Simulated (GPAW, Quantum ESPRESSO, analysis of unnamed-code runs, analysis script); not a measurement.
**AlP (F-43m):B_Al, transition levels from a 54-atom cell (Quantum ESPRESSO)**

Aim: transition levels and formation energies of B_Al in AlP (F-43m), from a cell of 54 host atoms with 1 Al taken out and 1 B put in.

Method: Quantum ESPRESSO plane-wave DFT, PBEsol, GBRV 1.5 PBEsol potentials, in Quantum ESPRESSO 7.5.

**1. Set-up**

The cell holds 54 atoms: 26 Al, 27 P and 1 B. Its edges and angles: a = 11.598 Å, b = 11.598 Å, c = 11.598 Å, α = 60.0°, β = 60.0°, γ = 60.0°. It derives from AlP (space group F-43m). Nearest the centre at fractional (0.333, 0.667, 0.667): B35 at 0.00 Å, P30 at 2.37 Å, P34 at 2.37 Å, P18 at 2.37 Å, P36 at 2.37 Å, Al47 at 3.87 Å, Al51 at 3.87 Å, Al53 at 3.87 Å.

Coordinates:

```
CELL_PARAMETERS angstrom
0.00000 8.20136 8.20136
8.20136 0.00000 8.20136
8.20136 8.20136 0.00000
ATOMIC_POSITIONS crystal
Al 0.00000 0.00000 0.00000
P 0.08333 0.08333 0.08333
Al 0.00000 0.00000 0.33333
P 0.08333 0.08333 0.41667
Al 0.00000 0.00000 0.66667
P 0.08333 0.08333 0.75000
Al 0.00000 0.33333 0.00000
P 0.08333 0.41667 0.08333
Al 0.00000 0.33333 0.33333
P 0.08333 0.41667 0.41667
Al 0.00000 0.33333 0.66667
P 0.08333 0.41667 0.75000
Al 0.00000 0.66667 0.00000
P 0.08333 0.75000 0.08333
Al 0.00000 0.66667 0.33333
P 0.08333 0.75000 0.41667
Al 0.00000 0.66667 0.66667
P 0.08333 0.75000 0.75000
Al 0.33333 0.00000 0.00000
P 0.41667 0.08333 0.08333
Al 0.33333 0.00000 0.33333
P 0.41667 0.08333 0.41667
Al 0.33333 0.00000 0.66667
P 0.41667 0.08333 0.75000
Al 0.33333 0.33333 0.00000
P 0.41667 0.41667 0.08333
Al 0.33333 0.33333 0.33333
P 0.41667 0.41667 0.41667
Al 0.33333 0.33333 0.66667
P 0.41667 0.41667 0.75000
Al 0.33333 0.66667 0.00000
P 0.41667 0.75000 0.08333
Al 0.33333 0.66667 0.33333
P 0.41667 0.75000 0.41667
B 0.33333 0.66667 0.66667
P 0.41667 0.75000 0.75000
Al 0.66667 0.00000 0.00000
P 0.75000 0.08333 0.08333
Al 0.66667 0.00000 0.33333
P 0.75000 0.08333 0.41667
Al 0.66667 0.00000 0.66667
P 0.75000 0.08333 0.75000
Al 0.66667 0.33333 0.00000
P 0.75000 0.41667 0.08333
Al 0.66667 0.33333 0.33333
P 0.75000 0.41667 0.41667
Al 0.66667 0.33333 0.66667
P 0.75000 0.41667 0.75000
Al 0.66667 0.66667 0.00000
P 0.75000 0.75000 0.08333
Al 0.66667 0.66667 0.33333
P 0.75000 0.75000 0.41667
Al 0.66667 0.66667 0.66667
P 0.75000 0.75000 0.75000
```

The host's dielectric constants go in as inputs: 8.58 for the electrons alone, 10.80 with the ions, from a response run on this crystal (DFPT, PBEsol, ph.x of Quantum ESPRESSO) at that run's own cell.

The cell's shortest repeat is 11.6 Å.

**2. Quantum ESPRESSO: the charge states**

Each charge needs its own total energy at its own relaxed structure. The first state starts from small random displacements of the atoms near the defect, and the others from the structure of a charge already relaxed. A uniform background keeps charged cells neutral.

Method: Quantum ESPRESSO plane-wave DFT, PBEsol, GBRV 1.5 PBEsol potentials. One state in full; the table below says how the others differ.

pw.in reads:

```
&CONTROL
  calculation = 'relax'
  prefix = 'pwscf'
  outdir = './tmp'
  pseudo_dir = './pseudo'
  tprnfor = .true.
  disk_io = 'low'
  nstep = 70
  forc_conv_thr = 0.00097
  etot_conv_thr = 0.0001
/
&SYSTEM
  ibrav = 0
  nat = 54
  ntyp = 3
  ecutwfc = 40
  ecutrho = 324
  nbnd = 113
  occupations = 'fixed'
  nspin = 2
  starting_magnetization(1) = 0.1667
  starting_magnetization(2) = 0.1
  starting_magnetization(3) = 0.1667
  tot_magnetization = 1
  tot_charge = -1
  nosym = .true.
/
&ELECTRONS
  conv_thr = 5d-08
  electron_maxstep = 100
  mixing_beta = 0.3
/
&IONS
  ion_dynamics = 'bfgs'
/
ATOMIC_SPECIES
Al    26.9815 al_pbesol_v1.uspp.F.UPF
P     30.9738 p_pbesol_v1.5.uspp.F.UPF
B     10.8100 b_pbesol_v1.4.uspp.F.UPF
CELL_PARAMETERS angstrom
   0.0000000000    8.2013631476    8.2013631476
   8.2013631476    0.0000000000    8.2013631476
   8.2013631476    8.2013631476    0.0000000000
ATOMIC_POSITIONS crystal
Al    -0.0001363618    0.0000298800    0.0000239061
P      0.0835567153    0.0832839019    0.0833465857
[... 2 atom lines left out ...]
Al     0.0053876791   -0.0053305006    0.6666484414
[... 12 atom lines left out ...]
P      0.1129356410    0.7403223826    0.7409319829
[... 4 atom lines left out ...]
Al     0.3330646045   -0.0051968523    0.6662147007
[... 1 atom line left out ...]
Al     0.3330137391    0.3390297492   -0.0054528308
[... 4 atom lines left out ...]
P      0.4066432723    0.4468395108    0.7402408386
Al     0.3332874834    0.6666768829   -0.0060280189
[... 2 atom lines left out ...]
P      0.4065103998    0.7405228210    0.4465516269
B      0.3325018783    0.6665126181    0.6662311707
P      0.4063269767    0.7399776093    0.7390977402
[... 10 atom lines left out ...]
Al     0.6609152266    0.3390817208    0.6665027540
[... 3 atom lines left out ...]
Al     0.6608562205    0.6665132082    0.3391730801
[... 1 atom line left out ...]
Al     0.6611601411    0.6665615648    0.6662938070
P      0.7509154214    0.7493418698    0.7493539205
K_POINTS crystal
1
0.25 0.25 0.25 1.0
```

pp_potential.in reads:

```
&INPUTPP
  prefix = 'pwscf'
  outdir = './tmp'
  filplot = 'potential.dat'
  plot_num = 11
/
&PLOT
  nfile = 1
  filepp(1) = 'potential.dat'
  iflag = 3
  output_format = 6
  fileout = 'potential.cube'
/
```

Started as:

```bash
$ OMP_NUM_THREADS=1 mpirun -n 4 pw.x -in pw.in > pw.out
$ OMP_NUM_THREADS=1 mpirun -n 4 pp.x -in pp_potential.in > pp_potential.out
```

What it wrote:

```text
[shortened: banners, details of potentials and solvers, and blank lines are left out]
     Message from routine setup:
     the system is metallic, specify occupations
     bravais-lattice index     =            0
     lattice parameter (alat)  =      21.9179  a.u.
     unit-cell volume          =    7445.3432 (a.u.)^3
     number of atoms/cell      =           54
     number of atomic types    =            3
     number of electrons       =       217.00 (up: 109.00, down: 108.00)
     number of Kohn-Sham states=          113
     kinetic-energy cutoff     =      40.0000  Ry
     charge density cutoff     =     324.0000  Ry
     scf convergence threshold =      5.0E-08
     mixing beta               =       0.3000
     number of iterations used =            8  plain     mixing
     energy convergence thresh.=      1.0E-04
     force convergence thresh. =      9.7E-04
     Exchange-correlation= SLA  PW   PSX  PSC
                           (   1   4  10   8   0   0   0)
     nstep                     =           70
     crystal axes: (cart. coord. in units of alat)
               a(1) = (   0.000000   0.707107   0.707107 )
               a(2) = (   0.707107   0.000000   0.707107 )
               a(3) = (   0.707107   0.707107   0.000000 )
     PseudoPot. # 1 for Al read from file:
     al_pbesol_v1.uspp.F.UPF
     Pseudo is Ultrasoft + core correction, Zval =  3.0
[...]
PseudoPot. # 2 for P  read from file:
     p_pbesol_v1.5.uspp.F.UPF
     Pseudo is Ultrasoft + core correction, Zval =  5.0
[...]
PseudoPot. # 3 for B  read from file:
     b_pbesol_v1.4.uspp.F.UPF
[...]
energy             old  =    -598.8382370291 Ry
     energy             new  =    -598.8383677574 Ry
     CASE: energy            _new < energy            _old
     new trust radius        =       0.0030136211 bohr
[...]
ATOMIC_POSITIONS (crystal)
Al              -0.0001326643       -0.0002061663       -0.0002170887
[...]
Self-consistent Calculation
     iteration #  1     ecut=    40.00 Ry     beta= 0.30
     total energy              =    -598.83839127 Ry
     estimated scf accuracy    <       0.00001296 Ry
     total magnetization       =     1.00 Bohr mag/cell
[...]
iteration #  9     ecut=    40.00 Ry     beta= 0.30
[...]
k = 0.1768 0.1768 0.1768 ( 31782 PWs)   bands (ev):
    -6.6784  -6.1550  -5.8020  -5.5908  -5.5907  -5.4806  -5.3861  -5.3860
[...]
k = 0.1768 0.1768 0.1768 ( 31782 PWs)   bands (ev):
    -6.6449  -6.1287  -5.7867  -5.5785  -5.5784  -5.4719  -5.3750  -5.3749
[...]
highest occupied, lowest unoccupied level (ev):     6.6792    6.8427
!    total energy              =    -598.83839468 Ry
     estimated scf accuracy    <          1.6E-10 Ry
[...]
total magnetization       =     1.00 Bohr mag/cell
     absolute magnetization    =     1.11 Bohr mag/cell
     convergence has been achieved in   9 iterations
     Forces acting on atoms (cartesian axes, Ry/au):
     atom    1 type  1   force =     0.00034434    0.00006561    0.00007602
[...]
Total force =     0.002643     Total SCF correction =     0.000026
[...]
bfgs converged in   8 scf cycles and   7 bfgs steps
[...]
End of BFGS Geometry Optimization
     Final energy             =    -598.8383946842 Ry
[...]
ATOMIC_POSITIONS (crystal)
Al              -0.0001326643       -0.0002061663       -0.0002170887
[...]
JOB DONE.
```

It took 25 min on 4 MPI ranks of Arm Neoverse V1, shared host; peak memory 4 GiB.

The runs, on 4 MPI ranks of Arm Neoverse V1, shared host:

| charge | moment held (μB) | k-points | occupations | outcome | force calls | largest force component (eV/Å) | time |
| --- | --- | --- | --- | --- | --- | --- | --- |
| 0 | no spin | one point at (¼, ¼, ¼) | fixed | converged | 12 | 0.023 | 17 min |
| 0 | no spin | 2×2×2 shifted by half a step | fixed | converged | 1 | 0.078 | 5.5 min |
| −1 | 1 | one point at (¼, ¼, ¼) | fixed | converged | 8 | 0.012 | 25 min |
| −1 | 1 | 2×2×2 shifted by half a step | fixed | converged | 1 | 0.18 | 13 min |
| +1 | 1 | one point at (¼, ¼, ¼) | fixed | not converged | - | - | 22 min |
| +1 | 1 | one point at (¼, ¼, ¼) | 0.01 eV wide | converged | 4 | 0.013 | 10 min |
| +1 | 1 | 2×2×2 shifted by half a step | 0.01 eV wide | timeout | - | - | 8.8 min |

**3. Corrections and levels**

A charged cell interacts with its periodic copies and the background. The energy of a point charge, screened by the host's static dielectric constant, removes the leading part. The potential at far atoms (Gaussian weight of 0.7 Å), less the host's and less the model's, gives a shift, which enters times the charge.

The host is the defect-free supercell at the same k-points; band edges come from the unit cell, dense mesh. Chemical potentials: Al (fcc), B (alpha-rhombohedral (B12)) and P (black phosphorus), in the same program.

Quantum ESPRESSO, by state, in eV:

| charge | moment (μB) | energy over the host, electrons at the valence top | point-charge term | shift at far sites | its spread | correction |
| --- | --- | --- | --- | --- | --- | --- |
| 0 | 0 | 5.966 | 0.000 | -0.017 | 0.017 | 0.000 |
| −1 | 1 | 7.653 | 0.186 | 0.055 | 0.016 | 0.131 |

Potentials at atomic sites for charge −1, some of the atoms:

| atom | distance from the model charge, at the starting site (Å) | potential less the host's (eV) | point-charge model (eV) |
| --- | --- | --- | --- |
| P36 | 2.062 | -0.154 | 0.285 |
| P18 | 2.075 | -0.222 | 0.281 |
| Al25 | 3.779 | -0.028 | 0.017 |
| Al21 | 3.781 | -0.027 | 0.017 |
| Al13 | 3.782 | -0.027 | 0.017 |
| Al33 | 3.795 | -0.034 | 0.016 |
| P8 | 4.521 | -0.004 | -0.027 |
| P28 | 4.528 | -0.025 | -0.027 |
| P52 | 4.533 | -0.052 | -0.028 |
| P22 | 4.534 | -0.052 | -0.028 |
| Al1 | 5.464 | -0.040 | -0.063 |
| Al7 | 5.469 | -0.020 | -0.063 |
| P24 | 5.949 | 0.017 | -0.052 |
| P20 | 5.953 | 0.009 | -0.052 |
| Al49 | 6.693 | -0.005 | -0.063 |
| Al9 | 6.695 | -0.010 | -0.063 |
| P44 | 7.098 | -0.009 | -0.077 |
| P38 | 7.099 | -0.021 | -0.077 |

Levels between the charges obtained, the lowest state of each, in eV from the valence top:

| level | corrected | uncorrected |
| --- | --- | --- |
| (0/−1) | 1.818 | 1.687 |

Limit set by the element alone; other compounds of these elements are not counted. Chemical potentials from the elements' reference states: Al 0.00 eV, P -1.14 eV, B 0.00 eV. Formation energies (Al-rich), with the Fermi level at the valence top and at the conduction bottom (gap 1.45 eV):

| charge | at valence top (eV) | at conduction bottom (eV) | correction included (eV) |
| --- | --- | --- | --- |
| 0 | 1.78 | 1.78 | 0.00 |
| −1 | 3.60 | 2.15 | 0.13 |

```
Fermi level (eV)  lowest formation energy (eV)
            0.00                          1.78
            0.13                          1.78
            0.26                          1.78
            0.40                          1.78
            0.53                          1.78
            0.66                          1.78
            0.79                          1.78
            0.92                          1.78
            1.05                          1.78
            1.19                          1.78
            1.32                          1.78
            1.45                          1.78
```

Limit set by the element alone; other compounds of these elements are not counted. Chemical potentials from the elements' reference states: P 0.00 eV, Al -1.14 eV, B 0.00 eV. Formation energies (P-rich), with the Fermi level at the valence top and at the conduction bottom (gap 1.45 eV):

| charge | at valence top (eV) | at conduction bottom (eV) | correction included (eV) |
| --- | --- | --- | --- |
| 0 | 0.64 | 0.64 | 0.00 |
| −1 | 2.46 | 1.01 | 0.13 |

```
Fermi level (eV)  lowest formation energy (eV)
            0.00                          0.64
            0.13                          0.64
            0.26                          0.64
            0.40                          0.64
            0.53                          0.64
            0.66                          0.64
            0.79                          0.64
            0.92                          0.64
            1.05                          0.64
            1.19                          0.64
            1.32                          0.64
            1.45                          0.64
```

**4. Results**

| Item | Value |
| --- | --- |
| gap of the host | 1.45 eV |
| formation energy at charge 0, Fermi level at the valence top, the exchanged atoms from their elements | 1.78 eV |

In words: With Quantum ESPRESSO, B_Al has no stable level inside the gap between charges −1 and 0 (the lowest state changes at (0/−1) 1.82 eV), in a gap of 1.45 eV. The largest correction, 0.131 eV at charge −1, is 0.186 eV from the point charge and -0.055 eV from the shift. Of the steps between neighbouring charges, (0/−1) (1.82 eV) lies outside the gap. Where such a step puts a carrier into a host band, it costs more at these k-points than at the band edge (no band-filling term is applied), and its value means little; where the carrier stays bound, the too small gap or a large relaxation puts the step outside. At charge −1 the highest filled level, taken at these k-points, reaches the height of the host's conduction bottom or passes it, so a bound state there is at best a resonance with the band. At the relaxations' single k-point the defect-free supercell missed the unit cell's energy by 0.09 eV an atom, so the energies were taken again on a 2×2×2 mesh, where forces reach 0.18 eV/Å: the structures are not quite minima there. The foreign element is taken from its own standard phase; compounds that it forms with the host's elements would lower its chemical potential, for oxides and fluorides by several eV, and raise these energies as much. Limits: PBEsol makes the gap too small and tends to spread out bound carriers; force components of up to 0.18 eV/Å remain in a run at the final settings.

[Logs are printed without paths, hosts, clocks, repeated set-up lines and the standing remarks that a program may print on its own settings, such as how far it seeks lower states.]

[Hosts, paths, dates, database ids (printed as entryN), source tags and the programs' standing remarks are cut or masked in the printed files.]

[Where a table of states has a column of steps, it counts the stored structures, which are thinned; the runs took as many ionic steps or more.]

[For some hosts the program warned that the k-mesh of the response run may be too coarse for force constants and the static dielectric constant; such warnings are not shown here.]
